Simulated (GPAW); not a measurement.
## BaTiO3: convergence and level of theory in optics

How far do the settings move the optical read-outs of BaTiO3?

Method: DFT, LDA, plane-wave PAW (GPAW data sets), scalar-relativistic, RPA, optical limit, in GPAW 26.7.0.

Report form: the programs' logs are mostly left out.

### Step 1. Set-up

Symmetry: Pm-3m, No. 221, cubic system. The conventional cell has a = 4.006 Å, b = 4.006 Å, c = 4.006 Å, α = 90.00°, β = 90.00°, γ = 90.00°. Ba has 12 O at 2.83 Å nearest. Ti has 6 O at 2.00 Å nearest. Nearest to O lie 2 Ti at 2.00 Å and 4 Ba at 2.83 Å. Farther neighbours and most contacts between anions are not listed.

Structure file:

```cif
data_structure
_symmetry_space_group_name_H-M 'Pm-3m'
_symmetry_Int_Tables_number 221
_cell_length_a 4.0060
_cell_length_b 4.0060
_cell_length_c 4.0060
_cell_angle_alpha 90.000
_cell_angle_beta 90.000
_cell_angle_gamma 90.000
_cell_volume 64.29
loop_
_atom_site_label
_atom_site_type_symbol
_atom_site_symmetry_multiplicity
_atom_site_Wyckoff_symbol
_atom_site_fract_x
_atom_site_fract_y
_atom_site_fract_z
_atom_site_occupancy
Ba1 Ba 1 b 0.50000 0.50000 0.50000 1
Ti1 Ti 1 a 0.00000 0.00000 0.00000 1
O1 O 3 d 0.00000 0.00000 0.50000 1
```

### Step 2. Ground state

First the ground state: is it a metal or has it a gap?

This step: DFT, LDA, plane-wave PAW (GPAW data sets), scalar-relativistic, ground state (GPAW 26.7.0).

gs.py

```python
from ase import Atoms
from ase.dft.bandgap import bandgap
from gpaw import GPAW, PW, FermiDirac

atoms = Atoms(['Ba', 'Ti', 'O', 'O', 'O'],
              cell=[[4.006000000000, 0.000000000000, 0.000000000000],
                    [0.000000000000, 4.006000000000, 0.000000000000],
                    [0.000000000000, 0.000000000000, 4.006000000000]],
              scaled_positions=[[0.500000000000, 0.500000000000, 0.500000000000],
                                [0.000000000000, 0.000000000000, 0.000000000000],
                                [0.000000000000, 0.000000000000, 0.500000000000],
                                [0.000000000000, 0.500000000000, 0.000000000000],
                                [0.500000000000, 0.000000000000, 0.000000000000]],
              pbc=[True, True, True])
atoms.calc = GPAW(mode=PW(500), xc='LDA', kpts={'size': (6, 6, 6), 'gamma': True},
                  occupations=FermiDirac(0.05), maxiter=150, txt='gs.txt')
print('energy (eV)', atoms.get_potential_energy())
print('Fermi level (eV)', atoms.calc.get_fermi_level())
print('valence electrons', atoms.calc.get_number_of_electrons())
print('gap (eV)', bandgap(atoms.calc, output=None)[0])
print('direct gap (eV)', bandgap(atoms.calc, direct=True, output=None)[0])
atoms.calc.write('gs.gpw')
```

Run with:

```bash
OMP_NUM_THREADS=1 python gs.py
```

Run time: 31 s. Hardware: 1 thread of Arm Neoverse N1, shared host; peak memory 0.16 GiB.

Numbers from this step:

- energy: -42.39 eV
- Fermi energy: 8.129 eV
- gap on the k-mesh: 1.692 eV
- direct gap on the mesh: 1.825 eV
- electrons: 40

There is a gap, 1.69 eV on this mesh (points off the mesh can give less), so no carriers' term is needed.

### Step 3. Bands for the response

The response needs many more empty bands than the density does.

This step: DFT, LDA, plane-wave PAW (GPAW data sets), scalar-relativistic, bands at fixed density (GPAW 26.7.0).

nscf.py

```python
from ase.dft.bandgap import bandgap
from gpaw import GPAW, FermiDirac

calc = GPAW('gs.gpw').fixed_density(kpts={'size': (8, 8, 8), 'gamma': True}, nbands=49, convergence={'bands': 43},
                                    occupations=FermiDirac(0.001), txt='nscf.txt')
print('gap (eV)', bandgap(calc, output=None)[0])
print('direct gap (eV)', bandgap(calc, direct=True, output=None)[0])
print('top band over the Fermi level (eV)', min(calc.get_eigenvalues(kpt=k)[42] for k in range(len(calc.get_ibz_k_points()))) - calc.get_fermi_level())
calc.write('full.gpw', mode='all')
```

Run with:

```bash
OMP_NUM_THREADS=1 python nscf.py
```

The job ended after 83 s (1 thread; peak memory 0.22 GiB).

### Step 4. Dielectric function, RPA

Transitions between filled and empty bands, summed over the zone, give the optical response, so mesh, band count and broadening shape it.

The induced potential is part of this response.

This step: DFT, LDA, plane-wave PAW (GPAW data sets), scalar-relativistic, RPA, optical limit (GPAW 26.7.0).

df.py

```python
from gpaw.response.df import DielectricFunction

df = DielectricFunction('full.gpw', frequencies={'type': 'nonlinear', 'domega0': 0.03, 'omega2': 8},
                        ecut=80,
                        eta=0.15,
                        nbands=43,
                        txt='df.txt')
for direction in ['x']:
    df.get_dielectric_function(xc='RPA', direction=direction, filename=f'df_{direction}.csv')
```

Run with:

```bash
OMP_NUM_THREADS=1 python df.py
```

Wall time 24 s (1 thread); peak memory 0.48 GiB.

This step gave:

```
electronic dielectric constant ε∞, mean over x, y and z (by symmetry where fewer were run) : 6.225
main peak of Im epsilon, first axis                                                        : 3.962 eV
centre of weight of the strongest loss peak in the window                                  : 13.09 eV
```

Values under the direct gap are tails of Lorentzian lines. Im ε, E ∥ x against photon energy; read off at these points:

| photon energy (eV) | Im ε, E ∥ x |
| --- | --- |
| 0.00 | 0 |
| 0.50 | 0.0409 |
| 1.00 | 0.0979 |
| 1.50 | 0.234 |
| 2.00 | 0.893 |
| 2.50 | 2.25 |
| 3.00 | 3.69 |
| 3.30 | 5.21 |
| 3.50 | 4.45 |
| 4.00 | 7.23 |
| 4.50 | 5.41 |
| 5.00 | 3.78 |
| 5.50 | 2.77 |
| 6.00 | 3.13 |
| 6.50 | 3.23 |
| 7.00 | 4.32 |
| 7.27 | 4.81 |
| 7.50 | 4.24 |
| 8.00 | 3.71 |
| 8.50 | 4.31 |
| 9.00 | 4.83 |
| 9.50 | 3.74 |
| 10.00 | 3.80 |
| 10.50 | 3.83 |
| 11.00 | 2.63 |
| 11.50 | 2.35 |
| 12.00 | 1.84 |
| 12.50 | 1.35 |
| 13.00 | 0.985 |
| 13.50 | 0.841 |
| 14.00 | 0.910 |
| 14.50 | 1.03 |
| 15.00 | 1.18 |
| 15.50 | 1.11 |
| 16.00 | 1.27 |
| 16.50 | 1.37 |
| 17.00 | 1.63 |
| 17.50 | 1.51 |
| 18.00 | 1.77 |
| 18.50 | 1.60 |
| 19.00 | 1.52 |
| 19.50 | 1.63 |

The most distinct maxima of the Im ε, E ∥ x lie at 3.98, 7.27 and 9.02 eV, the highest at 3.98 eV. 

### Step 5. ALDA kernel

ALDA on top of RPA lets exchange and correlation respond too.

This step: DFT, LDA, plane-wave PAW (GPAW data sets), scalar-relativistic, linear-response TDDFT with the ALDA kernel, optical limit (GPAW 26.7.0).

df.py, as its differences from that of step 4:

```diff
@@ -8,2 +8,2 @@
 for direction in ['x']:
-    df.get_dielectric_function(xc='RPA', direction=direction, filename=f'df_{direction}.csv')
+    df.get_dielectric_function(xc='ALDA', direction=direction, filename=f'df_{direction}.csv')
```

Run with:

```bash
OMP_NUM_THREADS=1 python df.py
```

Run time: 33 s. Hardware: 1 thread; peak memory 1.4 GiB.

Read-outs, printed or worked out from the files:

| Property | Result |
| --- | --- |
| electronic dielectric constant ε∞, mean over x, y and z (by symmetry where fewer were run) | 6.353 |
| main peak of Im epsilon, first axis | 3.952 eV |
| centre of weight of the strongest loss peak in the window | 12.97 eV |

The runs together. The Im ε by photon energy; read off at these points:

| photon energy (eV) | base run | ALDA kernel |
| --- | --- | --- |
| 0.00 | 0 | 0 |
| 0.50 | 0.0409 | 0.0420 |
| 1.00 | 0.0979 | 0.101 |
| 1.50 | 0.234 | 0.240 |
| 2.00 | 0.893 | 0.915 |
| 2.50 | 2.25 | 2.31 |
| 3.00 | 3.69 | 3.82 |
| 3.30 | 5.21 | 5.38 |
| 3.50 | 4.45 | 4.60 |
| 3.94 | 7.25 | 7.48 |
| 4.00 | 7.23 | 7.44 |
| 4.50 | 5.41 | 5.43 |
| 5.00 | 3.78 | 3.76 |
| 5.50 | 2.77 | 2.74 |
| 6.00 | 3.13 | 3.15 |
| 6.50 | 3.23 | 3.39 |
| 7.00 | 4.32 | 4.56 |
| 7.27 | 4.81 | 5.08 |
| 7.50 | 4.24 | 4.52 |
| 8.00 | 3.71 | 4.08 |
| 8.50 | 4.31 | 4.60 |
| 9.00 | 4.83 | 4.94 |
| 9.50 | 3.74 | 3.78 |
| 10.00 | 3.80 | 3.80 |
| 10.50 | 3.83 | 3.66 |
| 11.00 | 2.63 | 2.54 |
| 11.50 | 2.35 | 2.22 |
| 12.00 | 1.84 | 1.72 |
| 12.50 | 1.35 | 1.30 |
| 13.00 | 0.985 | 0.971 |
| 13.50 | 0.841 | 0.857 |
| 14.00 | 0.910 | 0.945 |
| 14.50 | 1.03 | 1.06 |
| 15.00 | 1.18 | 1.21 |
| 15.50 | 1.11 | 1.18 |
| 16.00 | 1.27 | 1.38 |
| 16.50 | 1.37 | 1.53 |
| 17.00 | 1.63 | 1.76 |
| 17.50 | 1.51 | 1.58 |
| 18.00 | 1.77 | 1.93 |
| 18.50 | 1.60 | 1.73 |
| 19.00 | 1.52 | 1.75 |
| 19.50 | 1.63 | 2.09 |

ε∞ goes from 6.23 to 6.35, the main peak goes from 3.96 to 3.95 eV and the centre of weight of the strongest loss peak goes from 13.1 to 13.0 eV, at about the same cost with the bands' step included (this step alone took 33 s, against 24 s).

### Step 6. Broadening, 0.3 eV

Only the lines' width or shape changes, not the transitions.

This step: DFT, LDA, plane-wave PAW (GPAW data sets), scalar-relativistic, RPA, optical limit (GPAW 26.7.0).

df.py

```python
from gpaw.response.df import DielectricFunction

df = DielectricFunction('full.gpw', frequencies={'type': 'nonlinear', 'domega0': 0.03, 'omega2': 8},
                        ecut=80,
                        eta=0.3,
                        nbands=43,
                        txt='df.txt')
for direction in ['x']:
    df.get_dielectric_function(xc='RPA', direction=direction, filename=f'df_{direction}.csv')
```

Run with:

```bash
OMP_NUM_THREADS=1 python df.py
```

It took 24 s on 1 thread; peak memory 0.48 GiB.

Numbers from this step:

```
electronic dielectric constant ε∞, mean over x, y and z (by symmetry where fewer were run) : 6.208
main peak of Im epsilon, first axis                                                        : 4.045 eV
centre of weight of the strongest loss peak in the window                                  : 13.18 eV
```

The Im ε has structure finer than the step of the table below, so its rows give means over 1 eV, whole bins alone (the curve runs from 0 to 19.8 eV). Peaks (eV: height): base run 4.0: 7.25, 7.3: 4.81, 9.0: 4.85; broadening, 0.3 eV 4.0: 6.18, 9.0: 4.34.

The runs together. Im ε against photon energy; means over each step:

| photon energy (eV) | base run | broadening, 0.3 eV |
| --- | --- | --- |
| 1 | 0.109 | 0.209 |
| 2 | 0.962 | 1.12 |
| 3 | 3.73 | 3.54 |
| 4 | 6.32 | 5.66 |
| 5 | 3.74 | 3.81 |
| 6 | 2.98 | 3.11 |
| 7 | 4.23 | 4.01 |
| 8 | 4.03 | 3.99 |
| 9 | 4.30 | 4.14 |
| 10 | 3.80 | 3.65 |
| 11 | 2.82 | 2.80 |
| 12 | 1.90 | 1.91 |
| 13 | 1.03 | 1.14 |
| 14 | 0.939 | 1.01 |
| 15 | 1.18 | 1.19 |
| 16 | 1.25 | 1.28 |
| 17 | 1.51 | 1.49 |
| 18 | 1.63 | 1.61 |
| 19 | 1.56 | 1.60 |

ε∞ goes from 6.23 to 6.21, the main peak goes from 3.96 to 4.05 eV and the centre of weight of the strongest loss peak goes from 13.1 to 13.2 eV, at about the same cost with the bands' step included (this step alone took 24 s, against 24 s).

### Step 7. Another setting tried

In this try the input is made faulty on purpose, to show what that does.

This step: DFT, LDA, plane-wave PAW (GPAW data sets), scalar-relativistic, linear-response TDDFT with the alda2 kernel, optical limit (GPAW 26.7.0).

df.py

```python
from gpaw.response.df import DielectricFunction

df = DielectricFunction('full.gpw', frequencies={'type': 'nonlinear', 'domega0': 0.03, 'omega2': 8},
                        ecut=80,
                        eta=0.15,
                        nbands=43,
                        txt='df.txt')
for direction in ['x']:
    df.get_dielectric_function(xc='ALDA2', direction=direction, filename=f'df_{direction}.csv')
```

Run with:

```bash
OMP_NUM_THREADS=1 python df.py
```

Elapsed: 23 s, on 1 thread; peak memory 0.48 GiB.

The run ended with an error.

The fault put into the input: a kernel that the program lacks.

The cure is a kernel that the program knows, such as RPA or ALDA.

### Step 8. Bootstrap kernel with scissors of 1 eV

The bootstrap kernel takes its long-range strength from the dielectric function itself, with no typed parameter.

This step: DFT, LDA, plane-wave PAW (GPAW data sets), scalar-relativistic, linear-response TDDFT with the bootstrap kernel, optical limit (GPAW 26.7.0).

df.py, as its differences from that of step 7:

```diff
@@ -6,4 +6,5 @@
                         nbands=43,
+                        eshift=1,
                         txt='df.txt')
 for direction in ['x']:
-    df.get_dielectric_function(xc='ALDA2', direction=direction, filename=f'df_{direction}.csv')
+    df.get_dielectric_function(xc='Bootstrap', direction=direction, filename=f'df_{direction}.csv')
```

Run with:

```bash
OMP_NUM_THREADS=1 python df.py
```

Run time: 24 s. Hardware: 1 thread; peak memory 0.48 GiB.

Read-outs, printed or worked out from the files:

| Quantity | Value |
| --- | --- |
| electronic dielectric constant ε∞, mean over x, y and z (by symmetry where fewer were run) | 6.226 |
| main peak of Im epsilon, first axis | 4.841 eV |
| centre of weight of the strongest loss peak in the window | 14.11 eV |

The Im ε has structure finer than the step of the table below, so its rows give means over 0.5 eV, whole bins alone (the curve runs from 0 to 19.8 eV). Peaks (eV: height): base run 3.98: 7.25, 7.27: 4.81, 9.02: 4.85; bootstrap kernel with scissors of 1 eV 4.24: 8.04, 4.84: 9.58, 8.21: 5.28.

The runs together. Im ε against photon energy; means over each step:

| photon energy (eV) | base run | bootstrap kernel with scissors of 1 eV |
| --- | --- | --- |
| 0.5 | 0.0415 | 0.0266 |
| 1.0 | 0.100 | 0.0580 |
| 1.5 | 0.262 | 0.102 |
| 2.0 | 0.891 | 0.181 |
| 2.5 | 2.15 | 0.435 |
| 3.0 | 3.74 | 1.49 |
| 3.5 | 4.98 | 3.70 |
| 4.0 | 7.02 | 6.26 |
| 4.5 | 5.42 | 7.49 |
| 5.0 | 3.71 | 8.76 |
| 5.5 | 2.76 | 5.60 |
| 6.0 | 3.07 | 3.93 |
| 6.5 | 3.32 | 3.08 |
| 7.0 | 4.40 | 3.55 |
| 7.5 | 4.28 | 3.96 |
| 8.0 | 3.90 | 5.05 |
| 8.5 | 4.35 | 4.52 |
| 9.0 | 4.56 | 4.20 |
| 9.5 | 3.81 | 4.54 |
| 10.0 | 3.76 | 4.48 |
| 10.5 | 3.56 | 3.69 |
| 11.0 | 2.70 | 3.54 |
| 11.5 | 2.47 | 3.25 |
| 12.0 | 1.89 | 2.46 |
| 12.5 | 1.35 | 2.24 |
| 13.0 | 0.989 | 1.69 |
| 13.5 | 0.883 | 1.24 |
| 14.0 | 0.936 | 0.933 |
| 14.5 | 1.06 | 0.857 |
| 15.0 | 1.21 | 0.927 |
| 15.5 | 1.16 | 1.07 |
| 16.0 | 1.26 | 1.22 |
| 16.5 | 1.36 | 1.17 |
| 17.0 | 1.57 | 1.29 |
| 17.5 | 1.50 | 1.40 |
| 18.0 | 1.70 | 1.60 |
| 18.5 | 1.60 | 1.52 |
| 19.0 | 1.53 | 1.74 |
| 19.5 | 1.66 | 1.61 |

ε∞ stays at 6.23, the main peak goes from 3.96 to 4.84 eV and the centre of weight of the strongest loss peak goes from 13.1 to 14.1 eV, at about the same cost with the bands' step included (this step alone took 24 s, against 24 s). Kernel and scissors change together here, so their effects are mixed.

### Step 9. Cost and result

Missteps, static runs and runs along another axis are left out of this table.

Times include the step that made the bands; memory is that of the last step alone.

Times are for 1 thread of Arm Neoverse N1, shared host. The runs compared:

| no. | run | main peak of Im epsilon, first axis (eV) | centre of weight of the strongest loss peak in the window (eV) | electronic dielectric constant ε∞, mean over x, y and z (by symmetry where fewer were run) | time | memory (GiB) |
| --- | --- | --- | --- | --- | --- | --- |
| 1 | dielectric function, RPA | 3.962 | 13.09 | 6.225 | 1.8 min | 0.48 |
| 2 | ALDA kernel | 3.952 | 12.97 | 6.353 | 1.9 min | 1.4 |
| 3 | broadening, 0.3 eV | 4.045 | 13.18 | 6.208 | 1.8 min | 0.48 |
| 4 | bootstrap kernel with scissors of 1 eV | 4.841 | 14.11 | 6.226 | 1.8 min | 0.48 |

### Step 10. What came out

| Item | Value |
| --- | --- |
| electronic dielectric constant ε∞, mean over x, y and z (by symmetry where fewer were run) (RPA) | 6.23 |
| main peak of Im epsilon, first axis | 3.96 eV |
| centre of weight of the strongest loss peak in the window, first axis | 13.1 eV |

In words: ε∞, missteps apart, moves most in “ALDA kernel” (+2 %). It changes by under 1 % in “broadening, 0.3 eV” and “bootstrap kernel with scissors of 1 eV”. On the mesh the gap is 1.69 eV and the least direct gap 1.83 eV, so on this mesh the band edges lie at different points. In the base spectrum excitons and phonon-assisted transitions are missing; LDA gaps are as a rule too small, which pulls the onset down and ε∞ up. Long-range and bootstrap kernels model the attraction of electron and hole only roughly. Spin-orbit coupling is left out although heavy atoms are present. The sum runs over mesh points, so small or evenly spaced maxima can still be ripples of the mesh. The curves end at 20 eV, about where the summed bands run out. In this version of GPAW the matrix elements of the optical limit are incomplete, which can lower ε − 1 by up to a tenth where first-row anions or d states rule, and shift it by more in d metals.

[Machine, clock and banner lines and Python warnings are left out of the logs.]

[Logs are printed without paths, hosts, clocks, repeated set-up lines and the standing remarks that a program may print on its own settings, such as how far it seeks lower states.]

[Hosts, paths, dates, database ids (printed as entryN), source tags and the programs' standing remarks are cut or masked in the printed files.]
